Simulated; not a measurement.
# Bands by layer and vacuum level of the (110) face of fcc Ag (8-atom slab), part 2 of 3

How far below the vacuum do the levels of the (110) face of fcc Ag (8-atom slab) lie, and where along the normal do they sit? Spin–orbit coupling is left out of the bands unless a step names it.

From the literature, measured:
- Band energy, Shockley-type surface state, relative to Fermi level: -0.055 eV (high-resolution photoemission; clean Ag(110) crystal, earlier characterisation; 300 K; surface state, not a bulk band; from the group's earlier home-laboratory measurement, cited to a reference). Quoted in “Natural linewidth analysis of d-band photoemission from Ag(110)”, 2000, arxiv:cond-mat/0010057.

DFT, PBEsol, plane-wave PAW, default files, scalar-relativistic.

So far, work function, upper face (eV): step 2 (relaxation) 4.31.

## 3. Bands by layer (continued)

Peaks of A(k,E) at the labelled points: for each region the eleven nearest the zero at most, each over 6 % of that point's highest, and the highest may be left out; weight and spread sum the levels within three half widths or 0.3 eV, so near peaks share levels. Peaks of the spectral function, the first 40 of 103 rows:

```
point  weight on  E (eV)  A (1/eV)  weight near the peak  rms spread of levels (eV)
    X      total   -6.06     7.985                    10                      0.333
    X      total   -5.54     8.468                     8                      0.265
    X      total   -4.78     15.68                    12                      0.154
    X      total   -4.14     11.24                    14                      0.362
    X      total   -2.98     15.12                    14                      0.234
    X      total    -1.7     4.066                     2                          0
    X      total   -0.28     3.502                     2                          0
    X      total    1.56      3.32                     2                          0
    X        top   -6.06     1.671                 2.194                      0.318
    X        top   -5.52     2.226                 1.499                      0.199
    X        top   -4.78     3.474                   2.8                      0.164
    X        top    -4.5     3.348                 3.868                      0.278
    X        top   -4.16     2.989                 3.875                      0.363
    X        top   -3.84     2.603                 2.773                      0.299
    X        top   -2.96      4.18                 3.595                      0.222
    X        top    -1.7     1.056                 0.513                          0
    X        top   -0.28     1.066                 0.614                          0
    X        top    1.56     1.407                 0.861                          0
    X     middle   -6.32     2.944                 2.803                      0.181
    X     middle   -6.02     3.284                 4.026                      0.326
    X     middle   -5.58     2.871                 2.814                      0.243
    X     middle   -4.78     6.119                 4.367                      0.141
    X     middle   -4.14     3.923                 4.221                      0.348
    X     middle   -3.06     5.111                 5.366                      0.291
    X     middle    -1.7     1.571                 0.807                          0
    X     middle   -0.28     0.947                  0.53                          0
    Γ      total    -6.9     2.616                     2                       0.27
    Γ      total   -6.08     6.378                     6                      0.253
    Γ      total   -4.62     13.56                    17                      0.334
    Γ      total    -4.2      13.8                    18                      0.366
    Γ      total   -3.86      12.4                    15                      0.294
    Γ      total      -3     9.962                    10                      0.284
    Γ      total   -1.86     2.391                     1                          0
    Γ      total   -0.36     1.856                     1                          0
    Γ      total    1.54     1.992                     2                      0.231
    Γ      total    1.98     1.999                     2                      0.231
    Γ        top   -6.02       1.6                 1.356                      0.215
    Γ        top   -5.74     1.546                 1.751                      0.307
    Γ        top   -4.58     3.487                 4.123                      0.295
    Γ        top   -4.24      3.86                 4.722                      0.353
```

The DOS has structure finer than the step of the table below, so its rows give means over 1 eV, whole bins alone (the curve runs from -9.53 to 4.58 eV). Peaks (eV: height): total -5.8: 21.5, -4.5: 28.4, -3.0: 29.8; Ag 4d -4.5: 27.2, -3.0: 29.0; Ag 5s -6.0: 2.86, -1.6: 1.57, -0.3: 1.74, 1.6: 1.52; Ag 5p* 3.4: 2.02.

* holds the states left over by the projection beside any projected weight of its own. The DOS by E, zero at the Fermi level; means over each step; values in states/eV/cell:

```
E (eV)   total   Ag 4d   Ag 5s   Ag 5p*
    -9       0       0       0        0
    -8  0.0841  5.6e-4  0.0830   5.3e-4
    -7   0.873   0.135   0.728  0.00926
    -6    15.2    13.0    2.06   0.0858
    -5    22.1    21.0   0.935    0.176
    -4    23.7    22.7   0.735    0.194
    -3    21.2    20.4   0.634   0.0782
    -2    1.85   0.832   0.941   0.0741
    -1    1.77   0.479    1.12    0.175
     0    2.51   0.399    1.51    0.609
     1    2.18   0.217    1.11    0.856
     2    2.78   0.166    1.16     1.46
     3    2.37  0.0942   0.713     1.56
     4    2.27  0.0876   0.748     1.43
```

Sums over each group's atoms; a table of it gives point samples, which can step over narrow peaks. Table of DOS of the group by E, zero at the Fermi level; 7 of 10 lines; values in states/eV:

```
E (eV)  other layers: Ag 4d  middle: Ag 4d  layer 1: Ag 4d  layer 2: Ag 4d  layer 3: Ag 4d  other layers: Ag 5s  middle: Ag 5s
 -9.47                    0              0               0               0               0                    0              0
 -8.88                    0              0               0               0               0                    0              0
 -8.28                    0              0               0               0               0                    0              0
 -7.88               4.5e-5         2.5e-5          1.6e-5          2.5e-5          3.7e-6              0.00679         0.0107
 -7.28              0.00436        0.00156         0.00166         0.00170         0.00100                0.145          0.233
 -6.67               0.0590         0.0632          0.0131          0.0262          0.0197                0.402          0.283
 -6.08                 4.52           5.03           0.550            1.54            2.43                0.949          0.875
 -5.47                 5.93           3.90            1.33            2.40            2.19                0.423          0.172
 -5.08                 8.09           4.81            2.63            3.26            2.20                0.355          0.214
 -4.47                 9.80           6.90            3.55            3.12            3.13                0.390          0.250
 -3.88                 9.36           4.95            4.03            2.46            2.87                0.270          0.126
 -3.27                 9.31           5.48            4.01            2.95            2.35                0.219          0.101
 -2.67                 3.61           2.25            1.22            1.17            1.21                0.244          0.185
 -2.27                0.255          0.187          0.0837          0.0928          0.0789                0.234          0.131
 -1.68                0.377          0.281           0.115           0.100           0.162                0.596          0.364
 -1.07                0.205          0.137          0.0547          0.0750          0.0754                0.515          0.295
 -0.47                0.172          0.143          0.0396          0.0632          0.0692                0.537          0.388
 -0.07                0.139         0.0999          0.0414          0.0418          0.0558                0.613          0.293
  0.12                0.130         0.0941          0.0381          0.0436          0.0484                0.585          0.267
  0.53               0.0882         0.0559          0.0250          0.0297          0.0334                0.426          0.198
  1.12               0.0880         0.0745          0.0230          0.0283          0.0367                0.455          0.279
  1.73               0.0751         0.0522          0.0205          0.0307          0.0239                0.554          0.272
  2.33               0.0516         0.0381          0.0144          0.0206          0.0166                0.388          0.245
  2.92               0.0365         0.0286         0.00924          0.0145          0.0127                0.311          0.236
  3.33               0.0299         0.0186         0.00855         0.00992          0.0114                0.212          0.123
  3.92               0.0358         0.0331         0.00663          0.0121          0.0170                0.289          0.251
  4.53               0.0326         0.0153         0.00889          0.0136          0.0102                0.437          0.163
```

This run's widths, added to any smearing of the DOS itself: Gaussian 0.45 eV, Lorentzian 0.1 eV plus 0.05 an eV of depth. Table of intensity by binding energy, zero at the Fermi level; values in % of the maximum within 13 eV:

```
binding energy (eV)  21.2 eV  40.8 eV  1486.7 eV  8047.8 eV
               -1.0    0.683    0.664      0.699      0.909
               -0.5    0.916    0.877      0.954       1.56
                0.0     2.28     1.95       2.63       9.28
                0.5     3.47     3.08       4.12       14.3
                1.0     4.28     3.99       4.94       14.3
                1.5     6.33     6.02       7.08       17.0
                2.0     9.29     9.04       9.84       16.5
                2.5     32.9     32.4       33.4       37.7
                3.0     92.8     92.2       92.9       93.6
                3.5     98.3     98.4       98.3       98.4
                4.0     94.5     94.3       94.6       95.9
                4.5     96.4     94.5       97.0       99.8
                5.0     85.5     83.1       86.2       90.0
                5.5     69.6     66.0       70.9       78.0
                6.0     52.8     48.3       54.8       67.4
                6.5     20.3     18.4       21.5       31.5
                7.0     6.24     5.75       6.80       12.5
                7.5     3.07     2.87       3.36       6.39
                8.0     1.93     1.82       2.04       3.18
                8.5     1.35     1.28       1.40       1.86
                9.0     1.01    0.965       1.04       1.31
                9.5    0.792    0.756      0.814      0.995
```

Maxima picked by a test of local sharpness, so broad peaks and shoulders can be missing; peaks within 0.45 eV of a curve's cut are left out. Valence peaks, by row:

```
photon energy (eV)  binding energy (eV)  height (% of the maximum within 13 eV)  main shell  its share (%)
              21.2                  4.5                                   96.56       Ag 4d          99.75
              21.2                 3.25                                     100       Ag 4d          99.86
              40.8                 4.45                                   94.64       Ag 4d          99.94
              40.8                 3.25                                     100       Ag 4d          99.96
              1487                  4.5                                   97.12       Ag 4d          99.24
              1487                 3.25                                     100       Ag 4d          99.51
              8048                 4.55                                   99.99       Ag 4d           91.4
              8048                 3.25                                     100       Ag 4d           94.3
              8048                 1.65                                   17.37       Ag 5s          61.78
              8048                 0.35                                   15.16       Ag 5s          78.29
```

The planar mean, electrostatic potential oscillates, so the rows of the table below give means over windows of 1.44 Å about each position, cut where the curve ends. Its maxima inside the range that stand out by 2 % of the span (Å: eV): 8.7: -4.71, 10.1: -5.88, 11.6: -5.18, 13.0: -5.88, 14.4: -4.71. Its minima: 7.9: -7.04, 9.5: -6.87, 10.8: -6.91, 12.3: -6.91, 13.6: -6.87, 15.2: -7.04.

From the Fermi level. Table of planar mean, electrostatic potential by z; means over each step:

z (Å), planar mean, electrostatic potential (eV) and a bar from the least value:
```
     0.72       4.31 ##############################
     2.16       4.31 ##############################
     3.60       4.30 ##############################
     5.04       3.62 ############################
     6.48      -4.49 #####
     7.92      -6.43 
     9.36      -5.97 #
    10.80      -6.17 #
    12.24      -6.13 #
    13.68      -6.02 #
    15.12      -6.33 
    16.56      -4.87 ####
    18.00       3.45 ############################
    19.44       4.29 ##############################
    20.88       4.31 ##############################
    22.32       4.31 ##############################
```

Shapes are the site's partial DOS without matrix elements, which overweights lines from ligand s bands. Intensity, Ag L-beta2 against emission energy less the core level's binding energy, zero at the Fermi level; read off at these points:

```
emission energy less the core level's binding energy (eV)  intensity, Ag L-beta2 (% of the unpolarised maximum)
                                                   -9.500                                                  9.74
                                                   -9.250                                                  10.8
                                                   -9.000                                                  12.0
                                                   -8.750                                                  13.5
                                                   -8.500                                                  15.2
                                                   -8.250                                                  17.3
                                                   -8.000                                                  19.8
                                                   -7.750                                                  22.9
                                                   -7.500                                                  26.6
                                                   -7.250                                                  31.1
                                                   -7.000                                                  36.5
                                                   -6.750                                                  42.9
                                                   -6.500                                                  50.1
                                                   -6.250                                                  57.8
                                                   -6.000                                                  65.7
                                                   -5.750                                                  73.4
                                                   -5.500                                                  80.5
                                                   -5.250                                                  86.7
                                                   -5.000                                                  92.0
                                                   -4.750                                                  96.0
                                                   -4.500                                                  98.6
                                                   -4.250                                                  99.9
                                                   -4.125                                                 100.0
                                                   -4.000                                                  99.6
                                                   -3.750                                                  97.8
                                                   -3.500                                                  94.3
                                                   -3.250                                                  88.9
                                                   -3.000                                                  81.8
                                                   -2.750                                                  73.3
                                                   -2.500                                                  64.1
                                                   -2.250                                                  55.1
                                                   -2.000                                                  47.0
                                                   -1.750                                                  40.0
                                                   -1.500                                                  34.2
                                                   -1.250                                                  29.3
                                                   -1.000                                                  25.4
                                                   -0.750                                                  22.1
                                                   -0.500                                                  19.3
                                                   -0.250                                                  17.0
                                                    0.000                                                  15.0
                                                    0.250                                                  13.3
                                                    0.500                                                  11.8
                                                    0.750                                                  10.6
                                                    1.000                                                  9.56
                                                    1.250                                                  8.65
```

Sums over each group's atoms; left-over states aren't shared out by site. Site centres, by row:

```
       group  element  shell  occupied states  centre of occupied part (eV)  centre up to the window's top (eV)
     layer 1       Ag     5s            1.009                        -2.985                             -0.9885
     layer 1       Ag     4d            9.891                        -4.033                               -3.99
     layer 2       Ag     5s             1.01                        -3.948                              -1.853
     layer 2       Ag     4d            9.858                        -4.319                              -4.258
     layer 3       Ag     5s           0.9961                        -4.206                              -1.915
     layer 3       Ag     4d            9.853                        -4.396                              -4.335
      middle       Ag     5s            1.999                        -4.173                              -2.013
      middle       Ag     4d             19.7                        -4.385                              -4.324
other layers       Ag     5s            3.014                        -3.711                              -1.567
other layers       Ag     4d             29.6                        -4.249                              -4.194
```

Window up to 4.6 eV. Shell moments, by row:

```
element  shell  occupied states an atom  centre of occupied part (eV)  rms width of occupied part (eV)  centre up to the window's top (eV)  rms width up to the window's top (eV)
     Ag     5s                    1.004                        -3.826                            2.303                              -1.674                                  3.476
     Ag    5p*                   0.1335                        -2.658                            2.081                                1.91                                   2.38
     Ag     4d                    9.863                        -4.283                            1.088                              -4.227                                  1.234
```

Recipe: projected DOS times atomic cross section and asymmetry factor (linear light, 0° from the polarisation), occupied states only, Fermi edge at 300 K, a Lorentzian width of 0.1 eV growing by 0.05 eV per eV of binding energy, and a resolution of 0.45 eV. Each atom is damped by exp[−depth/(λ cos θ)], θ = 30° from the normal, λ from the universal curve. Curves are cut 10 eV under the photon energy, above any shell that the free atom's threshold puts out of reach, or at the lower edge of the window: 9.6 eV at 21.2 eV, 9.6 eV at 40.8 eV, 9.6 eV at 1486.7 eV and 9.6 eV at 8047.8 eV. A star in tables and legends marks shells that hold the states left over by the projection (1.1 % of the filled ones), a stand-in for orbitals that the files don't project on. Matrix elements of the solid and inelastic losses aren't modelled, nor non-dipole terms, which matter above 3 keV.

How the area divides among the shells (%):

```
shell  21.2 eV  40.8 eV  1486.7 eV  8047.8 eV
Ag 5s      0.2      0.1        1.7       18.0
Ag 4d     99.6     99.9       98.2       81.7
```

Measured cost: 19 s on 8 threads of Arm Neoverse V1, shared host (SCF, states at listed k-points and DOS, PBEsol, Ag, 8 atoms, k-mesh 10×14×1, cutoff 420 eV).

[end of part 2 of 3]

[Logs are printed without paths, hosts, clocks, repeated set-up lines and the standing remarks that a program may print on its own settings, such as how far it seeks lower states.]

[Hosts, paths, dates, database ids (printed as entryN), source tags and the programs' standing remarks are cut or masked in the printed files.]

[Maps of the electrostatic potential energy from the program leave out the sawtooth potential of an applied field or a dipole correction, so their vacuum need not be flat; work functions include it.]
